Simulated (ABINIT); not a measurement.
# A GW chain in ABINIT: CsH (Fm-3m), part 2 of 2

Aim: the G0W0 gap of CsH (Fm-3m) on PBEsol with spin-orbit coupling, step by step.

ABINIT 10.8.3; PBEsol and many-body steps on it, plane waves. Known limits of the many-body steps: not at the basis limit; screening head approximate.

So far. Step 2 (Ground state): The gap is direct, at (0.500, 0.000, 0.000). Step 3 (Bands along the symmetry lines): The gap is 2.143 eV, as in the run before at this level.

The database entry behind the starting cell differs from later determinations by our own check (0.1 to 0.3 % short, probably kX units), so it need not match the best structure at ambient conditions.

## Step 4: Empty states on the mesh, 4×4×4 mesh, 78 bands

Level of this step: DFT, PBEsol with spin-orbit coupling, plane waves, norm-conserving pseudopotentials (ABINIT).

The sums over transitions need many empty states on a uniform mesh; this step solves for them.

run.abi

```
acell 3*1.0 Angstrom
rprim 
  -0.000000000000 3.188000000000 3.188000000000
  3.188000000000 -0.000000000000 3.188000000000
  3.188000000000 3.188000000000 -0.000000000000
ntypat 2
znucl 55 1
natom 2
typat 1 2
xred 
  0.000000000000 0.000000000000 0.000000000000
  0.500000000000 0.500000000000 0.500000000000
pp_dirpath "pseudos"
pseudos "Cs.upf, H.upf"
ecut 32
nspinor 2
ngkpt 4 4 4
nshiftk 1
shiftk 0 0 0
kptopt 1
chksymbreak 0
iscf -2
irdden 1
istwfk *1
nband 78
nbdbuf 6
tolwfr 1e-09
nstep 60
prtvol 0
indata_prefix "in"
outdata_prefix "out"
tmpdata_prefix "tmp"
```

Launch:

```bash
> OMP_NUM_THREADS=1 mpirun -n 4 abinit run.abi > log
```

Numbers of over 12 decimals in the logs are rounded to 6 here.

The log of the run:

```text
.Version 10.8.3 of ABINIT. v10.8.2 released Aug 2026.

 Symmetries : space group Fm -3 m (#225); Bravais cF (face-center cubic)
[... echo of the input left out ...]
== DATASET  1 ==================================================================
-   mpi_nproc: 4, omp_nthreads: 1 (-1 if OMP is not activated)

--- !DatasetInfo
iteration_state: {dtset: 1, }
dimensions: {natom: 2, nkpt: 8, mband: 78, nsppol: 1, nspinor: 2, nspden: 1, mpw: 3828, }
cutoff_energies: {ecut:  32.0, pawecutdg:  -1.0, }
electrons: {nelect:   1.00000000E+01, charge:   0.00000000E+00, occopt:   1.00000000E+00, tsmear:   1.00000000E-02, }

 Real(R)+Recip(G) space primitive vectors, cartesian coordinates (Bohr,Bohr^-1):
 R(1)=  0.0000000  6.0244469  6.0244469  G(1)= -0.0829952  0.0829952  0.0829952
 R(2)=  6.0244469  0.0000000  6.0244469  G(2)=  0.0829952 -0.0829952  0.0829952
 R(3)=  6.0244469  6.0244469  0.0000000  G(3)=  0.0829952  0.0829952 -0.0829952
 Unit cell volume ucvol=  4.3730207E+02 bohr^3
 Angles (23,13,12)=  6.00000000E+01  6.00000000E+01  6.00000000E+01 degrees

 getcut: wavevector=  0.0000  0.0000  0.0000  ngfft=  45  45  45
         ecut(hartree)=     32.000   => boxcut(ratio)=   2.02806

--- Pseudopotential description ------------------------------------------------
- Cs Generated using ONCVPSP code by D. R. Hamann
- 55.00000   9.00000  180509                  znucl, zion, pspdat
12 -116133 3 -1 2384                          pspcod,pspxc,lmax,lloc,mmax
     nproj     2     4     4     2
     spin-orbit psp
        nprojso     4     4     4
  pspatm : epsatm=   22.12317220
         --- l  ekb(1:nproj) -->
             0    0.766533    6.213386
             1    6.294918    0.798812    0.024117    0.000128
             2    3.781903    0.916274    0.004041    0.000060
             3   -9.231504   -2.458610
  spin-orbit 1   -0.607116    0.409880    0.111045   -0.002249
  spin-orbit 2    0.151129   -0.067943    0.022411   -0.001632
  spin-orbit 3    0.009571    0.004890   -0.000260   -0.000079
 pspatm: atomic psp has been read  and splines computed

- H Generated using ONCVPSP code by D. R. Hamann
-  1.00000   1.00000  180509                  znucl, zion, pspdat
12 -116133 1 -1 1180                          pspcod,pspxc,lmax,lloc,mmax
     nproj     2     2     0     0
     spin-orbit psp
        nprojso     2     0     0
  pspatm : epsatm=    0.35588979
         --- l  ekb(1:nproj) -->
             0   -1.674936   -0.523615
[...]
spin-orbit 1    0.000425   -0.000168
 pspatm: atomic psp has been read  and splines computed

--------------------------------------------------------------------------------

================================================================================
 prteigrs : about to open file out_EIG
 Non-SCF case, kpt    1 (  0.00000  0.00000  0.00000), residuals and eigenvalues=
  4.23E-10  5.85E-10  6.71E-10  8.22E-10  2.21E-10  3.61E-10  6.08E-10  8.43E-10
  2.28E-10  6.89E-10  1.78E-10  3.14E-10  5.82E-10  7.96E-10  2.49E-10  7.32E-10
  1.74E-10  3.71E-10  1.54E-10  2.65E-10  6.30E-10  7.56E-10  1.43E-10  5.30E-10
[...]
9.04E-10  2.38E-09  1.17E-06  3.89E-06  5.30E-10  7.13E-10
 -7.1859E-01 -7.1859E-01 -2.6468E-01 -2.6468E-01 -2.0154E-01 -2.0154E-01
 -2.0154E-01 -2.0154E-01  3.3609E-03  3.3609E-03  2.5681E-01  2.5681E-01
[...]
1.1689E+00  1.1689E+00  1.1961E+00  1.1961E+00  1.2104E+00  1.2104E+00
 prteigrs : prtvol=0 or 1, do not print more k-points.

--- !ResultsGS
iteration_state: {dtset: 1, }
comment   : Summary of ground state results
lattice_vectors:
- [ -0.0000000,   6.0244469,   6.0244469, ]
- [  6.0244469,  -0.0000000,   6.0244469, ]
- [  6.0244469,   6.0244469,  -0.0000000, ]
lattice_lengths: [   8.51985,    8.51985,    8.51985, ]
lattice_angles: [ 60.000,  60.000,  60.000, ] # degrees, (23, 13, 12)
lattice_volume:   4.3730207E+02
convergence: {deltae:  0.000E+00, res2:  0.000E+00, residm:  9.988E-10, diffor:  0.000E+00, }
etotal    :  -2.39742307E+01
entropy   :   0.00000000E+00
fermie    :   6.87239560E-02
cartesian_stress_tensor: null
pressure_GPa: null
xred      :
- [  0.0000E+00,   0.0000E+00,   0.0000E+00, Cs]
- [  5.0000E-01,   5.0000E-01,   5.0000E-01,  H]
cartesian_forces: null
force_length_stats: {min: null, max: null, mean: null, }

 Integrated electronic density in atomic spheres:
 ------------------------------------------------
 Atom  Sphere_radius  Integrated_density
[...]
================================================================================

 ----iterations are completed or convergence reached----

 Mean square residual over all n,k,spin=   51.622E-11; max=  99.883E-11
 reduced coordinates (array xred) for    2 atoms
       0.000000000000      0.000000000000      0.000000000000
       0.500000000000      0.500000000000      0.500000000000

 cartesian coordinates (angstrom) at end:
    1      0.000000     0.000000     0.000000
    2      3.188000     3.188000     3.188000
 length scales=  1.889726125908  1.889726125908  1.889726125908 bohr
              =  1.000000000000  1.000000000000  1.000000000000 angstroms
 prteigrs : about to open file out_EIG
 Eigenvalues (hartree) for nkpt=   8  k points:
 kpt#   1, nband= 78, wtk=  0.01563, kpt=  0.0000  0.0000  0.0000 (reduced coord)
[...]
0.88054    0.88054    0.88054    0.88054    0.88540    0.88540    1.09009    1.09009
   1.09070    1.09070    1.09070    1.09070    1.15724    1.15724    1.15724    1.15724
   1.16892    1.16892    1.19609    1.19611    1.21038    1.21038
 prteigrs : prtvol=0 or 1, do not print more k-points.

== END DATASET(S) ==============================================================
================================================================================

 -outvars: echo values of variables after computation  --------
            nband          78
             nkpt           8
          spgroup         225
 [... the other variables as echoed above ...]

 Calculation completed.
```

Wall time 43 s (4 MPI ranks of Arm Neoverse V2, shared host); peak memory 0.37 GiB.

This step gave:

```yaml
gap: 2.143 eV
k_of_the_valence_top: 0.5, 0, 0
k_of_the_conduction_bottom: 0.5, 0, 0
least_direct_gap: 2.143 eV
k_points_computed: 8
lowest_point_of_the_top_converged_band_above_the_valence_top: 25.48 eV
```

On this mesh the gap is 2.143 eV.

## Step 5: Screening, 4×4×4 mesh, 72 bands, screening to 98 eV

The RPA dielectric matrix is built and inverted for each q.

This step: RPA screening on PBEsol with spin-orbit coupling, plane waves, norm-conserving pseudopotentials.

Changes to run.abi since step 4:

```diff
@@ -21,10 +21,11 @@
 chksymbreak 0
-iscf -2
-irdden 1
 istwfk *1
-nband 78
-nbdbuf 6
-tolwfr 1e-09
-nstep 60
-prtvol 0
+occopt 1
+irdwfk 1
+optdriver 3
+nband 72
+ecuteps 3.6
+inclvkb 0
+awtr 1
+symchi 1
 indata_prefix "in"
```

The log of the run:

```text
.Version 10.8.3 of ABINIT. v10.8.2 released Aug 2026.

 Symmetries : space group Fm -3 m (#225); Bravais cF (face-center cubic)
[... echo of the input left out ...]
== DATASET  1 ==================================================================
-   mpi_nproc: 4, omp_nthreads: 1 (-1 if OMP is not activated)

--- !DatasetInfo
iteration_state: {dtset: 1, }
dimensions: {natom: 2, nkpt: 8, mband: 72, nsppol: 1, nspinor: 2, nspden: 1, mpw: 3828, }
cutoff_energies: {ecut:  32.0, pawecutdg:  -1.0, }
electrons: {nelect:   1.00000000E+01, charge:   0.00000000E+00, occopt:   1.00000000E+00, tsmear:   1.00000000E-02, }

 SCREENING: Calculation of the susceptibility and dielectric matrices

 Based on a program developped by R.W. Godby, V. Olevano, G. Onida, and L. Reining.
 Incorporated in ABINIT by V. Olevano, G.-M. Rignanese, and M. Torrent.
.Using double precision arithmetic ; gwpc =  8

[... cell and pseudopotentials left out ...]
--------------------------------------------------------------------------------

 ==== K-mesh for the wavefunctions ====
 Number of points in the irreducible wedge :     8
[... list of points left out ...]
 Together with 48 symmetry operations and time-reversal symmetry
 yields    64 points in the full Brillouin Zone.

 ==== Q-mesh for the screening function ====
 Number of points in the irreducible wedge :     8
[... list of points left out ...]
 Together with 48 symmetry operations and time-reversal symmetry
 yields    64 points in the full Brillouin Zone.

 setmesh: FFT mesh size selected  =    30x   30x   30
          total number of points  =        27000

 vcoul_init : cutoff-mode = AUXILIARY_FUNCTION
 q-points for optical limit:   1
     1)      0.000010    0.000020    0.000030

- screening: taking advantage of time-reversal symmetry
- Maximum band index for partially occupied states nbvw = 10
- Remaining bands to be divided among processors   nbcw = 62
- Number of bands treated by each node ~15

 Number of electrons calculated from density =   10.0000; Expected =   10.0000
 average of density, n =  0.022867
 r_s =    2.1856
 omega_plasma =   14.5870 [eV]

 calculating chi0 at frequencies [eV] :
  1    0.000000E+00    0.000000E+00
  2    0.000000E+00    1.458696E+01

--------------------------------------------------------------------------------
  q-point number  1        q = ( 0.000000, 0.000000, 0.000000) [r.l.u.]
--------------------------------------------------------------------------------
[... chi0 elements left out ...]
 For q-point:  0.000010 0.000020 0.000030
  dielectric constant =   2.9551
  dielectric constant without local fields =   3.4001

  Average fulfillment of the sum rule on Im[epsilon] for q-point    1 :     60.82  [%]
[... wings left out ...]
  q-point number  2        q = ( 0.250000, 0.000000, 0.000000) [r.l.u.]
--------------------------------------------------------------------------------
[... chi0 elements left out ...]
  Average fulfillment of the sum rule on Im[epsilon] for q-point    2 :     89.77  [%]

 [... 6 further q-points ...]
```

Run time: 28 s. Hardware: 4 MPI ranks; peak memory 1.1 GiB; 1.9 min of CPU time.

Numbers from this step:

```
ε∞ with local fields, on this mesh, along the program's q direction : 2.955
the same without local fields                                       : 3.400
plasma frequency                                                    : 14.59 eV
plane waves in the screening matrix                                 : 137
```

Local fields lower ε∞ by 13 %.

## Step 6: Self-energy, 4×4×4 mesh, 72 bands, screening to 98 eV

The self-energy is evaluated for the states that the input lists, and the levels follow from it, in one-shot runs by the linearised quasiparticle equation.

This step: G0W0 on PBEsol with spin-orbit coupling, plane waves, norm-conserving pseudopotentials.

Changes to run.abi since step 5:

```diff
@@ -24,8 +24,17 @@
 irdwfk 1
-optdriver 3
+optdriver 4
 nband 72
+gwcalctyp 0
+ecutsigx 32
+symsigma 0
+nkptgw 2
+kptgw 
+  0.5000000000 0.0000000000 0.0000000000
+  0.0000000000 0.0000000000 0.0000000000
+bdgw 
+  7 14
+  5 14
 ecuteps 3.6
-inclvkb 0
-awtr 1
-symchi 1
+irdscr 1
+ppmodel 1
 indata_prefix "in"
```

The log of the run:

```text
.Version 10.8.3 of ABINIT. v10.8.2 released Aug 2026.

 Symmetries : space group Fm -3 m (#225); Bravais cF (face-center cubic)
[... echo of the input left out ...]
== DATASET  1 ==================================================================
-   mpi_nproc: 4, omp_nthreads: 1 (-1 if OMP is not activated)

--- !DatasetInfo
iteration_state: {dtset: 1, }
dimensions: {natom: 2, nkpt: 8, mband: 72, nsppol: 1, nspinor: 2, nspden: 1, mpw: 3828, }
cutoff_energies: {ecut:  32.0, pawecutdg:  -1.0, }
electrons: {nelect:   1.00000000E+01, charge:   0.00000000E+00, occopt:   1.00000000E+00, tsmear:   1.00000000E-02, }

 SIGMA: Calculation of the GW corrections

 Based on a program developped by R.W. Godby, V. Olevano, G. Onida, and L. Reining.
 Incorporated in ABINIT by V. Olevano, G.-M. Rignanese, and M. Torrent.
.Using double precision arithmetic ; gwpc =  8

[... cell and pseudopotentials left out ...]
--------------------------------------------------------------------------------

 ==== K-mesh for the wavefunctions ====
 Number of points in the irreducible wedge :     8
[... list of points left out ...]
 Together with 48 symmetry operations and time-reversal symmetry
 yields    64 points in the full Brillouin Zone.

 ==== Q-mesh for screening function ====
 Number of points in the irreducible wedge :     8
[... list of points left out ...]
 Together with 48 symmetry operations and time-reversal symmetry
 yields    64 points in the full Brillouin Zone.

 vcoul_init : cutoff-mode = AUXILIARY_FUNCTION
 q-points for optical limit:   1
     1)      0.000010    0.000020    0.000030
 setmesh: FFT mesh size selected  =    45x   45x   45
          total number of points  =        91125

 Number of electrons calculated from density =   10.0000; Expected =   10.0000
 average of density, n =  0.022867
 r_s =    2.1856
 omega_plasma =   14.5870 [eV]

 === KS Band Gaps ===
  >>>> For spin  1
   Minimum direct gap =   2.1433 [eV], located at k-point      :   0.5000  0.0000  0.0000
   Fundamental gap    =   2.1433 [eV], Top of valence bands at :   0.5000  0.0000  0.0000
                                       Bottom of conduction at :   0.5000  0.0000  0.0000
 SIGMA fundamental parameters:
 PLASMON POLE MODEL  1
 number of plane-waves for SigmaX                 3767
 number of plane-waves for SigmaC and W            137
 number of plane-waves for wavefunctions          3767
 number of bands                                    72
 number of independent spin polarizations            1
 number of spinorial components                      2
 number of k-points in IBZ                           8
 number of q-points in IBZ                           8
 number of symmetry operations                      48
 number of k-points in BZ                           64
 number of q-points in BZ                           64
 number of frequencies for dSigma/dE                 9
 frequency step for dSigma/dE [eV]                0.25
 number of omega for Sigma on real axis              0
 max omega for Sigma on real axis  [eV]           0.00
 zcut for avoiding poles [eV]                     0.10

 EPSILON^-1 parameters (SCR file):
 dimension of the eps^-1 matrix on file            137
 dimension of the eps^-1 matrix used               137
 number of plane-waves for wavefunctions          3767
 number of bands                                    72
 number of q-points in IBZ                           8
 number of frequencies                               2
 number of real frequencies                          1
 number of imag frequencies                          1

 matrix elements of self-energy operator (all in [eV])

 Perturbative Calculation

--- !SelfEnergy_ee
iteration_state: {dtset: 1, }
kpoint     : [   0.500,    0.000,    0.000, ]
spin       : 1
KS_gap     :    2.143
QP_gap     :    4.073
Delta_QP_KS:    1.930
data: !SigmaeeData |
     Band     E0 <VxcDFT>   SigX SigC(E0)      Z dSigC/dE  Sig(E)    E-E0       E
        7  -5.587 -12.856 -17.254   2.510   0.790  -0.267 -14.347  -1.491  -7.078
        8  -5.587 -12.856 -17.254   2.510   0.790  -0.267 -14.347  -1.491  -7.078
        9   1.870 -10.175 -13.460   1.896   0.780  -0.282 -11.258  -1.083   0.787
       10   1.870 -10.175 -13.460   1.896   0.780  -0.282 -11.258  -1.083   0.787
       11   4.013  -6.527  -2.805  -2.709   0.836  -0.197  -5.681   0.847   4.860
       12   4.013  -6.527  -2.805  -2.709   0.836  -0.197  -5.681   0.847   4.860
       13   6.519  -7.940  -3.603  -2.831   0.826  -0.211  -6.696   1.244   7.763
       14   6.519  -7.940  -3.603  -2.831   0.826  -0.211  -6.696   1.244   7.763

--- !SelfEnergy_ee
iteration_state: {dtset: 1, }
kpoint     : [   0.000,    0.000,    0.000, ]
spin       : 1
KS_gap     :    6.897
QP_gap     :    9.433
Delta_QP_KS:    2.536
data: !SigmaeeData |
     Band     E0 <VxcDFT>   SigX SigC(E0)      Z dSigC/dE  Sig(E)    E-E0       E
        5  -5.484 -12.963 -17.341   2.502   0.791  -0.265 -14.447  -1.483  -6.968
        6  -5.484 -12.963 -17.335   2.504   0.790  -0.265 -14.440  -1.477  -6.961
[...]
10   0.091  -8.360 -11.965   1.972   0.774  -0.292  -9.624  -1.265  -1.173
       11   6.988  -7.922  -3.361  -3.013   0.821  -0.217  -6.651   1.271   8.259
       12   6.988  -7.922  -3.359  -3.015   0.821  -0.217  -6.651   1.271   8.260
       13   6.988  -7.922  -3.358  -3.016   0.821  -0.217  -6.650   1.272   8.260
       14   6.988  -7.922  -3.358  -3.016   0.821  -0.217  -6.651   1.272   8.260

== END DATASET(S) ==============================================================
================================================================================

 -outvars: echo values of variables after computation  --------
           etotal      0.0000000000E+00
            nband          72
             nkpt           8
          spgroup         225
 [... the other variables as echoed above ...]

 Calculation completed.
```

It took 57 s on 4 MPI ranks; peak memory 1.1 GiB; 3.8 min of CPU time.

Numbers from this step:

- G0W0 gap on the points computed: 4.073 eV
- starting gap on the mesh: 2.143 eV
- k of the valence top: 0.5, 0, 0
- k of the conduction bottom: 0.5, 0, 0
- Z at the valence top: 0.78
- Z at the conduction bottom: 0.836
- least direct G0W0 gap on the computed points: 4.073 eV

The gap on the mesh goes from 2.14 eV to 4.07 eV, a correction of +1.93 eV.

Limits: finite bands, cutoff and mesh; screening head approximate. v1 is the top filled band, c1 the lowest empty one. Levels before and after the correction, in eV, zero at the valence-band top of each column:

|  | conduction bottom | valence top |
| --- | --- | --- |
| Kohn-Sham | 2.14 | 0.00 |
| G0W0 | 4.07 | 0.00 |

|  | level | energy (eV) |
| --- | --- | --- |
| Kohn-Sham | (0.5 0 0) v4-v3 | -7.457 |
| Kohn-Sham | (0.5 0 0) v2-v1 | 0.000 |
| Kohn-Sham | (0.5 0 0) c1-c2 | 2.143 |
| Kohn-Sham | (0.5 0 0) c3-c4 | 4.649 |
| G0W0 | (0.5 0 0) v4-v3 | -7.865 |
| G0W0 | (0.5 0 0) v2-v1 | 0.000 |
| G0W0 | (0.5 0 0) c1-c2 | 4.073 |
| G0W0 | (0.5 0 0) c3-c4 | 6.976 |

## Step 7: Where the time went

Times are wall times on 4 MPI ranks of Arm Neoverse V2, shared host, good to a factor of about two.

| step | time | share | memory (GiB) |
| --- | --- | --- | --- |
| ground state | 16 s | 9 % | 0.33 |
| bands along the symmetry lines | 43 s | 23 % | 0.35 |
| empty states on the mesh | 43 s | 23 % | 0.37 |
| screening | 28 s | 15 % | 1.1 |
| self-energy | 57 s | 30 % | 1.1 |

## Step 8: Results

| Item | Value |
| --- | --- |
| PBEsol gap | 2.14 eV, direct |
| G0W0 gap on the mesh | 4.07 eV |
| GW settings | 4×4×4 mesh, 72 bands, screening to 98 eV, Godby-Needs plasmon pole |
| known limits | not at the basis limit; screening head approximate |

What this shows: G0W0 moves the gap on the mesh from 2.14 eV to 4.07 eV (+1.93 eV), with Z of 0.78 and 0.84 at the edges. Local fields lower the RPA ε∞ on this mesh from 3.40 to 2.96. Only 2 of the mesh's irreducible points were corrected, so a valley elsewhere could overtake. Bands and cutoff are finite, so the gap is not at the basis limit. The miss can reach some tenths of an eV and take either sign; the mesh is an error of its own. In the G0W0 run levels were corrected at 2 k points alone, so a gap called «on the mesh» is the least over those, and an edge elsewhere would be missed. The long-wavelength limit of the screening leaves out the non-local commutator, which shifts ε∞.

[Paths, hosts, dates, memory and timing lines, banners, echoed tables and standing remarks are left out of the program output.]

[Logs are printed without paths, hosts, clocks, repeated set-up lines and the standing remarks that a program may print on its own settings, such as how far it seeks lower states.]

[Runs of the session that timed out or met a known fault of the program may be left out.]

[Hosts, paths, dates, database ids (printed as entryN), source tags and the programs' standing remarks are cut or masked in the printed files.]

[G0W0 gaps are taken among the corrected bands and points alone; a level outside them can change the order at an edge.]

[Where the unnamed code stands beside ABINIT at settings called matched, ABINIT's density can come from a denser mesh and the files from another edition; pairs whose starting gaps differed by over 0.03 eV were left out, so agreement reads better than it is.]
